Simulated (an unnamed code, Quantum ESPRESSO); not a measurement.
# Simulated XPS, UPS and emission spectra of MoSi2, part 3 of 7

What would valence photoemission of MoSi2 look like, and what sets its shape?

The unnamed code and Quantum ESPRESSO 7.5; DFT, PBE, plane-wave PAW, default files, scalar-relativistic (the session's first sound run).

So far, pressure (GPa): step 2 (the base run, PBE) 2.24; step 3 (with spin–orbit coupling, PBE spin-orbit) 2.24; step 4 (with PBEsol) -2.74.

The database entry behind the starting cell is an old determination (1927), so it need not match the best structure at ambient conditions.

**5. The same cell in Quantum ESPRESSO**

This step: DFT, PBE, plane waves, ultrasoft GBRV pseudopotentials, scalar-relativistic (Quantum ESPRESSO 7.5).

The main run's cell is run in Quantum ESPRESSO, with other potentials, to see which digits hang on the program.

The input, scf.in:

```
&control
  calculation = 'scf'
  prefix = 'pes'
  outdir = './tmp'
  pseudo_dir = './pp'
  tprnfor = .true.
  tstress = .true.
/
&system
  ibrav = 0
  nat = 3
  ntyp = 2
  ecutwfc = 40.0
  ecutrho = 200.0
  occupations = 'smearing'
  nbnd = 21
  smearing = 'fd'
  degauss = 0.00367
/
&electrons
  conv_thr = 3e-09
  mixing_beta = 0.5
  electron_maxstep = 120
/
ATOMIC_SPECIES
Mo 95.9500 mo_pbe_v1.uspp.F.UPF
Si 28.0850 si_pbe_v1.uspp.F.UPF
CELL_PARAMETERS angstrom
 -1.600000000 1.600000000 3.930500000
 1.600000000 -1.600000000 3.930500000
 1.600000000 1.600000000 -3.930500000
ATOMIC_POSITIONS crystal
Mo 0.000000000 0.000000000 0.000000000
Si 0.667000000 0.667000000 0.000000000
Si 0.333000000 0.333000000 0.000000000
K_POINTS automatic
16 16 16 0 0 0
```

On the command line:

```bash
$ OMP_NUM_THREADS=1 mpirun -n 2 pw.x -nk 2 -in scf.in > scf.out
```

Output:

```text
Program PWSCF v.7.5 starts

     This program is part of the open-source Quantum ESPRESSO suite
     for quantum simulation of materials; please cite
         "P. Giannozzi et al., J. Phys.:Condens. Matter 21 395502 (2009);
         "P. Giannozzi et al., J. Phys.:Condens. Matter 29 465901 (2017);
         "P. Giannozzi et al., J. Chem. Phys. 152 154105 (2020);
          URL
     in publications or presentations arising from this work. More details at

     Parallel version (MPI & OpenMP), running on       2 processor cores
     Number of MPI processes:                 2
     Threads/MPI process:                     1

     MPI processes distributed on     1 nodes
     29654 MiB available memory on the printing compute node when the environment starts

     Current dimensions of program PWSCF are:
     Max number of different atomic species (ntypx) = 10
     Max number of k-points (npk) =  40000
     Max angular momentum in pseudopotentials (lmaxx) =  4
     Message from routine setup:
     using ibrav=0 with symmetry is DISCOURAGED, use correct ibrav instead

     K-points division:     npool     =       2
     Subspace diagonalization in iterative solution of the eigenvalue problem:
     a serial algorithm will be used

     G-vector sticks info
     --------------------
     sticks:   dense  smooth     PW     G-vecs:    dense   smooth      PW
     Sum        1015     809    313                13013     9269    2235

     Using Slab Decomposition

     bravais-lattice index     =            0
     lattice parameter (alat)  =       8.5705  a.u.
     unit-cell volume          =     271.6091 (a.u.)^3
     number of atoms/cell      =            3
     number of atomic types    =            2
     number of electrons       =        22.00
     number of Kohn-Sham states=           21
     kinetic-energy cutoff     =      40.0000  Ry
     charge density cutoff     =     200.0000  Ry
     scf convergence threshold =      3.0E-09
     mixing beta               =       0.5000
     number of iterations used =            8  plain     mixing
     Exchange-correlation= SLA  PW   PBE  PBE
                           (   1   4   3   4   0   0   0)

     celldm(1)=   8.570451  celldm(2)=   0.000000  celldm(3)=   0.000000
     celldm(4)=   0.000000  celldm(5)=   0.000000  celldm(6)=   0.000000

     crystal axes: (cart. coord. in units of alat)
               a(1) = (  -0.352789   0.352789   0.866649 )
               a(2) = (   0.352789  -0.352789   0.866649 )
               a(3) = (   0.352789   0.352789  -0.866649 )

     reciprocal axes: (cart. coord. in units 2 pi/alat)
               b(1) = ( -0.000000  1.417277  0.576935 )
               b(2) = (  1.417277 -0.000000  0.576935 )
               b(3) = (  1.417277  1.417277  0.000000 )

     PseudoPot. # 1 for Mo read from file:
     ./pp/mo_pbe_v1.uspp.F.UPF
     Pseudo is Ultrasoft + core correction, Zval = 14.0
     Generated by new atomic code, or converted to UPF format
     Using radial grid of  889 points,  6 beta functions with:
                l(1) =   0
                l(2) =   0
                l(3) =   1
                l(4) =   1
                l(5) =   2
                l(6) =   2
     Q(r) pseudized with  6 coefficients,  rinner =    1.000   1.000   1.000
                                                       1.000   1.000

     PseudoPot. # 2 for Si read from file:
     ./pp/si_pbe_v1.uspp.F.UPF
     Pseudo is Ultrasoft + core correction, Zval =  4.0
     Generated by new atomic code, or converted to UPF format
     Using radial grid of  899 points,  6 beta functions with:
                l(1) =   0
                l(2) =   0
                l(3) =   1
                l(4) =   1
                l(5) =   2
                l(6) =   2
     Q(r) pseudized with  8 coefficients,  rinner =    0.900   0.900   0.900
                                                       0.900   0.900

     atomic species   valence    mass     pseudopotential
     Mo               14.00    95.95000     Mo( 1.00)
     Si                4.00    28.08500     Si( 1.00)

     16 Sym. Ops., with inversion, found

   Cartesian axes

     site n.     atom                  positions (alat units)
         1        Mo     tau(   1) = (   0.0000000   0.0000000   0.0000000  )
         2        Si     tau(   2) = (  -0.0000000  -0.0000000   1.1561091  )
         3        Si     tau(   3) = (   0.0000000   0.0000000   0.5771879  )

     number of k points=   349  Fermi-Dirac smearing, width (Ry)=  0.0037

     Number of k-points >= 100: set verbosity='high' to print them.

     Dense  grid:    13013 G-vectors     FFT dimensions: (  40,  40,  40)

     Smooth grid:     9269 G-vectors     FFT dimensions: (  36,  36,  36)

     Initial potential from superposition of free atoms

     starting charge      21.9976, renormalised to      22.0000
     Starting wfcs are   21 randomized atomic wfcs

     Self-consistent Calculation

     iteration #  1     ecut=    40.00 Ry     beta= 0.50
     Davidson diagonalization with overlap
     ethr =  1.00E-02,  avg # of iterations =  4.7

     Threshold (ethr) on eigenvalues was too large:
     Diagonalizing with lowered threshold

     Davidson diagonalization with overlap
     ethr =  2.81E-04,  avg # of iterations =  2.4

     total energy              =    -158.62997757 Ry
     estimated scf accuracy    <       0.06123373 Ry

     iteration #  2     ecut=    40.00 Ry     beta= 0.50
     Davidson diagonalization with overlap
     ethr =  2.78E-04,  avg # of iterations =  2.0

     total energy              =    -158.63283044 Ry
     estimated scf accuracy    <       0.03472801 Ry

     iteration #  3     ecut=    40.00 Ry     beta= 0.50
     Davidson diagonalization with overlap
     ethr =  1.58E-04,  avg # of iterations =  1.6

     total energy              =    -158.63960702 Ry
     estimated scf accuracy    <       0.00667557 Ry

     iteration #  4     ecut=    40.00 Ry     beta= 0.50
     Davidson diagonalization with overlap
     ethr =  3.03E-05,  avg # of iterations =  2.0

     total energy              =    -158.64053022 Ry
     estimated scf accuracy    <       0.00010650 Ry

     iteration #  5     ecut=    40.00 Ry     beta= 0.50
     Davidson diagonalization with overlap
     c_bands:  1 eigenvalues not converged
     ethr =  4.84E-07,  avg # of iterations =  5.1

     total energy              =    -158.64056820 Ry
     estimated scf accuracy    <       0.00000946 Ry

     iteration #  6     ecut=    40.00 Ry     beta= 0.50
     Davidson diagonalization with overlap
     ethr =  4.30E-08,  avg # of iterations =  2.2

     total energy              =    -158.64056931 Ry
     estimated scf accuracy    <       0.00000010 Ry

     iteration #  7     ecut=    40.00 Ry     beta= 0.50
     Davidson diagonalization with overlap
     ethr =  4.41E-10,  avg # of iterations =  3.7

     total energy              =    -158.64056940 Ry
     estimated scf accuracy    <       0.00000001 Ry

     iteration #  8     ecut=    40.00 Ry     beta= 0.50
     Davidson diagonalization with overlap
     ethr =  5.73E-11,  avg # of iterations =  2.0

     End of self-consistent calculation

     Number of k-points >= 100: set verbosity='high' to print the bands.

     the Fermi energy is    16.0516 ev

!    total energy              =    -158.64056941 Ry
     estimated scf accuracy    <          1.6E-10 Ry
     smearing contrib. (-TS)   =      -0.00016968 Ry
     internal energy E=F+TS    =    -158.64039972 Ry

     The total energy is F=E-TS. E is the sum of the following terms:
     one-electron contribution =     -34.74102527 Ry
     hartree contribution      =      29.93737749 Ry
     xc contribution           =     -28.33619099 Ry
     ewald contribution        =    -125.50056096 Ry

     convergence has been achieved in   8 iterations

     Forces acting on atoms (cartesian axes, Ry/au):

     atom    1 type  1   force =     0.00000000    0.00000000    0.00000000
     atom    2 type  2   force =    -0.00000000   -0.00000000   -0.01088155
     atom    3 type  2   force =    -0.00000000   -0.00000000    0.01088155

     Total force =     0.015389     Total SCF correction =     0.000004

     Computing stress (Cartesian axis) and pressure

          total   stress  (Ry/bohr**3)                   (kbar)     P=       19.50
   0.00016021  -0.00000000  -0.00000000           23.57       -0.00       -0.00
  -0.00000000   0.00016021  -0.00000000           -0.00       23.57       -0.00
  -0.00000000  -0.00000000   0.00007730           -0.00       -0.00       11.37

     XML data file, charge density, pseudopotentials, collected wavefunctions

     Called by init_run:

     Called by electrons:

     Called by c_bands:

     Called by *egterg:

     Called by h_psi:

     General routines

     Parallel routines

=------------------------------------------------------------------------------=
   JOB DONE.
=------------------------------------------------------------------------------=
```

This step gave:

| Quantity | Value |
| --- | --- |
| free energy | -2158.4149 eV |
| Fermi energy | 16.05 eV |
| pressure | 1.95 GPa |

The run ends at a pressure of 1.95 GPa, with forces up to 0.28 eV/Å.

[end of part 3 of 7]

[Logs are printed without paths, hosts, clocks, repeated set-up lines and the standing remarks that a program may print on its own settings, such as how far it seeks lower states.]

[Hosts, paths, dates, database ids (printed as entryN), source tags and the programs' standing remarks are cut or masked in the printed files.]

[Maps of the electrostatic potential energy from the unnamed code leave out the sawtooth potential of an applied field or a dipole correction, so their vacuum need not be flat; work functions include it.]

[Peak lists hold at most the 14 tallest peaks of each spectrum; further lines can be left out.]
